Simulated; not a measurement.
# C: what the settings do to the optical spectrum

Settings are changed, step by step, from a base run on C.

Main program and level: unnamed code; DFT, PBE, plane-wave PAW, default files, scalar-relativistic, independent-particle optical response without local fields.

## Step 1: The structure

The cell holds 2 atoms: 2 C. Cell: a = 2.470 Å, b = 2.470 Å, c = 23.868 Å, α = 90.0°, β = 90.0°, γ = 60.0°. It derives from C. One layer cut from layered C. Vacuum lies along c. The height across the vacuum is the one that the program set for its solve, not the one typed.

## Step 2: Relaxation

Spectra hang on bond lengths, so the cell is first brought to its minimum.

This step: DFT, PBE, plane-wave PAW, default files, scalar-relativistic, relaxation.

input.yaml

```yaml
crystal:
  lattice:
    - [2.47, 0.0, 0.0]
    - [1.235, 2.13908275, 0.0]
    - [0.0, 0.0, 16.03395]
  atoms:
    - { symbol: C, position: [0.0, 0.0, 0.49894131] }
    - { symbol: C, position: [0.66666667, 0.66666667, 0.50105869] }
  periodic: [true, true, false]
kpoints:
  mp_grid: { grid: [12, 12, 1] }
scf:
  occupations: { method: fermi_dirac, width: 0.05 }
hamiltonian:
  xc: pbe
  pseudopotentials: { kind: paw }
output:
  forces: true
  stress: true
relax:
  f_tol: 0.02
  max_steps: 50
  cell: {}
```

Started as:

```sh
$ dft run input.yaml --threads 4 --pin off --max-ram 8192MiB --backend cpu --events-out ev --progress --plain --runs-dir out
```

Numbers of over 12 decimals in the logs are rounded to 6 here.

The log of the run:

```text
[...]
--- Relaxed structure (4 steps of the walk, 4 accepted, 1 SCFs on fresh bases) ---
  F+E_penalty+E_count = -501.88001051 eV   max|allowed force component| = 5.058e-5 eV/Å   (the final SCF, on the basis selected at the relaxed cell)
  cell:  # Å, volume = 125.7636 Å³
    - [2.466636, 0.0, 0]
    - [1.233318, 2.136169, 0]
    - [0, 0, 23.867900]
  atoms:
    - { symbol: C, position: [-5.887047529665824e-17, -1.5034270262995767e-17, 0.335889] }
    - { symbol: C, position: [0.666667, 0.666667, 0.335889] }
[key lines of the parts left out:]
SCF converged after 4 iterations
Free energy (F): -501.880011 eV
Fermi energy:    -4.246901 eV
P = ½ c Tr σ = -0.0022 N/m
```

It took 2.3 s on 4 threads of Arm Neoverse V1, shared host; peak memory 0.34 GiB.

With the open boundary the program solves in a cell lengthened to 23.9 Å along the normal; volumes below are of that cell.

Relaxation path:

```csv
step,energy less that of the first step (eV),largest force component (eV/Å),volume (Å³)
1,0.0000,0.5703,126.11
2,-0.0088,0.1855,126.03
3,-0.0101,0.0093,125.57
4,-0.0101,0.0000,125.76
5*,-0.0099,0.0001,125.76
```

Relaxation steps marked * repeat the geometry before them on a plane-wave basis chosen anew for their cell, so energy and pressure can jump there.

The run keeps the 12 symmetry operations that it works with, so distortions that break them were not tested.

```csv
cell as run,before,after,change
a (Å),2.470,2.467,-0.1 %
b (Å),2.470,2.467,-0.1 %
```

The atoms that moved most (Å, along periodic axes as changes of fractional coordinates times the final cell, across vacuum about the mean position):

```csv
atom,dx,dy,dz,length
C1,0.000,0.000,0.017,0.017
C2,0.000,0.000,-0.017,0.017
```

The relaxed structure:

```
C
1.0
     2.46664    0.00000    0.00000
     1.23332    2.13617    0.00000
     0.00000    0.00000   23.86790
C
2
Direct
  0.00000 0.00000 0.33589
  0.66667 0.66667 0.33589
```

The relaxation ends with a largest force component of 5.1e-5 eV/Å.

## Step 3: Spectrum

The spectrum is a sum over vertical transitions between filled and empty bands at the fixed density, so many empty bands are needed.

This step: DFT, PBE, plane-wave PAW, default files, scalar-relativistic, independent-particle optical response without local fields.

input.yaml

```yaml
crystal:
  lattice:
    - [2.4666357225, 0.0, 0.0]
    - [1.2333178612, 2.1361691975, 0.0]
    - [0.0, 0.0, 15.0]
  atoms:
    - { symbol: C, position: [0.0, 0.0, 0.5000001005] }
    - { symbol: C, position: [0.6666666667, 0.6666666667, 0.4999998995] }
kpoints:
  mp_grid: { grid: [16, 16, 1] }
scf:
  occupations: { method: fermi_dirac, width: 0.1 }
hamiltonian:
  xc: pbe
  pseudopotentials: { kind: paw }
output:
  optics:
    e_range: [0, 10]
    de: 0.05
    sigma: 0.05
    drude_damping: 0.03
    nscf_kmesh: { grid: [30, 30, 1] }
    bands: { spectra_wanted_up_to: 10 }
```

The log of the run:

```text
[...]
Crystal: 2 atoms, lattice volume = 79.037 Å³
Basis set: ecut = 420 eV, 1485 PW (Γ)
Bands: 8, of which v1, the nominal top of the filled ones, is band 4 counted from 1 (3 counted from 0)
[...]
k-points: 30 of 256
[...]
SCF 1 converged in 7 iterations: F = -501.886421 eV  dr2 = 2.15e-12
[...]
SCF converged after 7 iterations
Free energy (F): -501.886421 eV
[...]
Fermi energy:    -1.735433 eV
[...]
(head of the table of spectra)
# intraband_term = drude
# n_periodic_directions = 2
# eps1_interband_at_0(xx yy zz xy xz yz) = 20.382797 20.382797 1.342856 -0.000000 0.000000 -0.000000
# eps1_interband_at_0_completed(xx yy zz) = 20.399457 20.399457 1.394824
# k_sum = mesh_cells
# eps2_relative_error = 0.0016
# drude_weight_relative_error = 0.0013
# eps1_interband_at_0_relative_error = 0.0037
# f_sum_interband_n_eff(xx yy zz) = 6.184920 6.184920 3.987575
# f_sum_interband_n_eff_momentum_only(xx yy zz) = 6.988158 6.988158 5.204462
# fermi_ev = -1.731935
# fermi_mp_grid = 30 30 1
# fermi_mp_shift = 0 0 0
# occupation_method = fermi_dirac
# smearing_width_ev = 1e-1
# drude_damping_ev = 3e-2
# drude_plasma_energy_squared_ev2(xx yy zz xy xz yz) = 0.533666 0.533666 0.000000 -0.000000 0.000000 0.000000
# drude_plasma_energy_ev(xx yy zz) = 0.730524 0.730524 0.000000
# f_sum_intraband_n_eff(xx yy zz) = 0.030591 0.030591 0.000000
# f_sum_n_eff(xx yy zz) = 6.215510 6.215510 3.987575 of n_electrons = 8.000000
```

It took 8.8 s on 4 threads; peak memory 0.88 GiB.

This step gave:

```
strongest absorbance peak                           : 4.042 eV
peak absorbance                                     : 13.88 %
bands summed                                        : 17
spectra valid up to                                 : 15.88 eV
program's estimate of the k-sum error in Im epsilon : 0.16 %
electrons in the f-sum                              : 6.216
```

The absorbance of the free sheet, E ∥ x or y by photon energy; read off at these points:

photon energy (eV), absorbance of the free sheet, E ∥ x or y (%) and a bar:
```
    0.500        2.0 ####
    0.750        2.2 ####
    1.000        2.4 #####
    1.250        2.5 #####
    1.500        2.6 #####
    1.750        2.7 #####
    2.000        2.9 ######
    2.250        3.1 ######
    2.500        3.3 #######
    2.750        3.6 ########
    3.000        4.1 #########
    3.250        4.7 ##########
    3.500        5.6 ############
    3.750        7.1 ###############
    4.000       12.7 ###########################
    4.050       13.8 ##############################
    4.250        7.5 ################
    4.500        5.2 ###########
    4.750        3.9 ########
    5.000        3.1 ######
    5.250        2.5 #####
    5.500        2.1 ####
    5.750        1.7 ###
    6.000        1.4 ###
    6.250        1.2 ##
    6.500        1.1 ##
    6.750        0.9 ##
    7.000        0.8 #
    7.250        0.7 #
    7.500        0.6 #
    7.750        0.5 #
    8.000        0.5 #
    8.250        0.4 
    8.500        0.4 
    8.750        0.3 
    9.000        0.3 
    9.250        0.3 
    9.500        0.2 
    9.750        0.2 
   10.000        0.2
```

The absorbance of the free sheet, E ∥ x or y has its highest peak at 4.05 eV.

## Step 4: Line width, 0.03 eV

The broadening is typed; it stands in for lifetimes and for the finite mesh, and it sets peak heights.

input.yaml: that of step 3 with these lines changed.

```diff
@@ -19,3 +19,3 @@
     de: 0.05
-    sigma: 0.05
+    sigma: 0.03
     drude_damping: 0.03
```

The log of the run:

```text
[...]
Crystal: 2 atoms, lattice volume = 79.037 Å³
Basis set: ecut = 420 eV, 1485 PW (Γ)
Bands: 8, of which v1, the nominal top of the filled ones, is band 4 counted from 1 (3 counted from 0)
[...]
k-points: 30 of 256
[...]
SCF 1 converged in 7 iterations: F = -501.886421 eV  dr2 = 2.15e-12
[...]
SCF converged after 7 iterations
Free energy (F): -501.886421 eV
[...]
Fermi energy:    -1.735433 eV
[...]
(head of the table of spectra)
# intraband_term = drude
# n_periodic_directions = 2
[...]
# eps1_interband_at_0_completed(xx yy zz) = 22.869078 22.869078 1.394823
# k_sum = mesh_cells
# eps2_relative_error = 0.0025
# drude_weight_relative_error = 0.0013
# eps1_interband_at_0_relative_error = 0.0037
# f_sum_interband_n_eff(xx yy zz) = 6.184920 6.184920 3.987575
# f_sum_interband_n_eff_momentum_only(xx yy zz) = 6.988158 6.988158 5.204462
# fermi_ev = -1.731935
# fermi_mp_grid = 30 30 1
# fermi_mp_shift = 0 0 0
# occupation_method = fermi_dirac
# smearing_width_ev = 1e-1
# drude_damping_ev = 3e-2
[...]
# drude_plasma_energy_ev(xx yy zz) = 0.730524 0.730524 0.000000
# f_sum_intraband_n_eff(xx yy zz) = 0.030591 0.030591 0.000000
# f_sum_n_eff(xx yy zz) = 6.215510 6.215510 3.987575 of n_electrons = 8.000000
```

Elapsed: 9.1 s, on 4 threads; peak memory 0.85 GiB.

Numbers from this step:

```
strongest absorbance peak                           : 4.044 eV
peak absorbance                                     : 14.94 %
spectra valid up to                                 : 15.94 eV
program's estimate of the k-sum error in Im epsilon : 0.25 %
```

The runs together. Table of absorbance of the free sheet by photon energy; read off at these points:

```csv
photon energy (eV),base run (%),"line width, 0.03 eV (%)"
0.500,1.97,1.97
0.750,2.23,2.22
1.000,2.35,2.35
1.250,2.45,2.45
1.500,2.56,2.56
1.750,2.69,2.69
2.000,2.85,2.85
2.250,3.06,3.06
2.500,3.32,3.32
2.750,3.65,3.65
3.000,4.09,4.09
3.250,4.69,4.69
3.500,5.59,5.58
3.750,7.14,7.13
4.000,12.7,12.5
4.050,13.8,14.9
4.250,7.49,7.46
4.500,5.16,5.15
4.750,3.90,3.90
5.000,3.08,3.08
5.250,2.49,2.49
5.500,2.06,2.05
5.750,1.72,1.72
6.000,1.45,1.45
6.250,1.23,1.23
6.500,1.06,1.06
6.750,0.911,0.911
7.000,0.790,0.790
7.250,0.689,0.688
7.500,0.602,0.602
7.750,0.529,0.529
8.000,0.466,0.466
8.250,0.412,0.412
8.500,0.366,0.365
8.750,0.325,0.325
9.000,0.290,0.290
9.250,0.259,0.259
9.500,0.232,0.232
9.750,0.209,0.209
10.000,0.190,0.190
```

The strongest peak stays at 4.04 eV, at about the same cost.

## Step 5: Results

```
strongest absorbance peak : 4.04 eV
peak absorbance           : 13.9 %
```

In the base run the highest peak of the absorbance, the carriers’ rise at the lowest energies apart, is 13.9 % of normally incident light, at 4.04 eV (E ∥ x, up to 10 eV). The carriers' damping of 0.03 eV is typed, not computed; it shapes the response at the lowest energies. In the base run the cell is 15.0 Å high, and the in-plane polarisability is (ε − 1) times that height over 4π; a run in another cell uses its own height. The bands touch at points that the ground state's mesh misses, so this is a semimetal, and its carriers come from the smearing. The Fermi-Dirac width of 0.1 eV acts as an electron temperature of 1200 K in the carriers' term.

[Logs are printed without paths, hosts, clocks, repeated set-up lines and the standing remarks that a program may print on its own settings, such as how far it seeks lower states.]

[Hosts, paths, dates, database ids (printed as entryN), source tags and the programs' standing remarks are cut or masked in the printed files.]
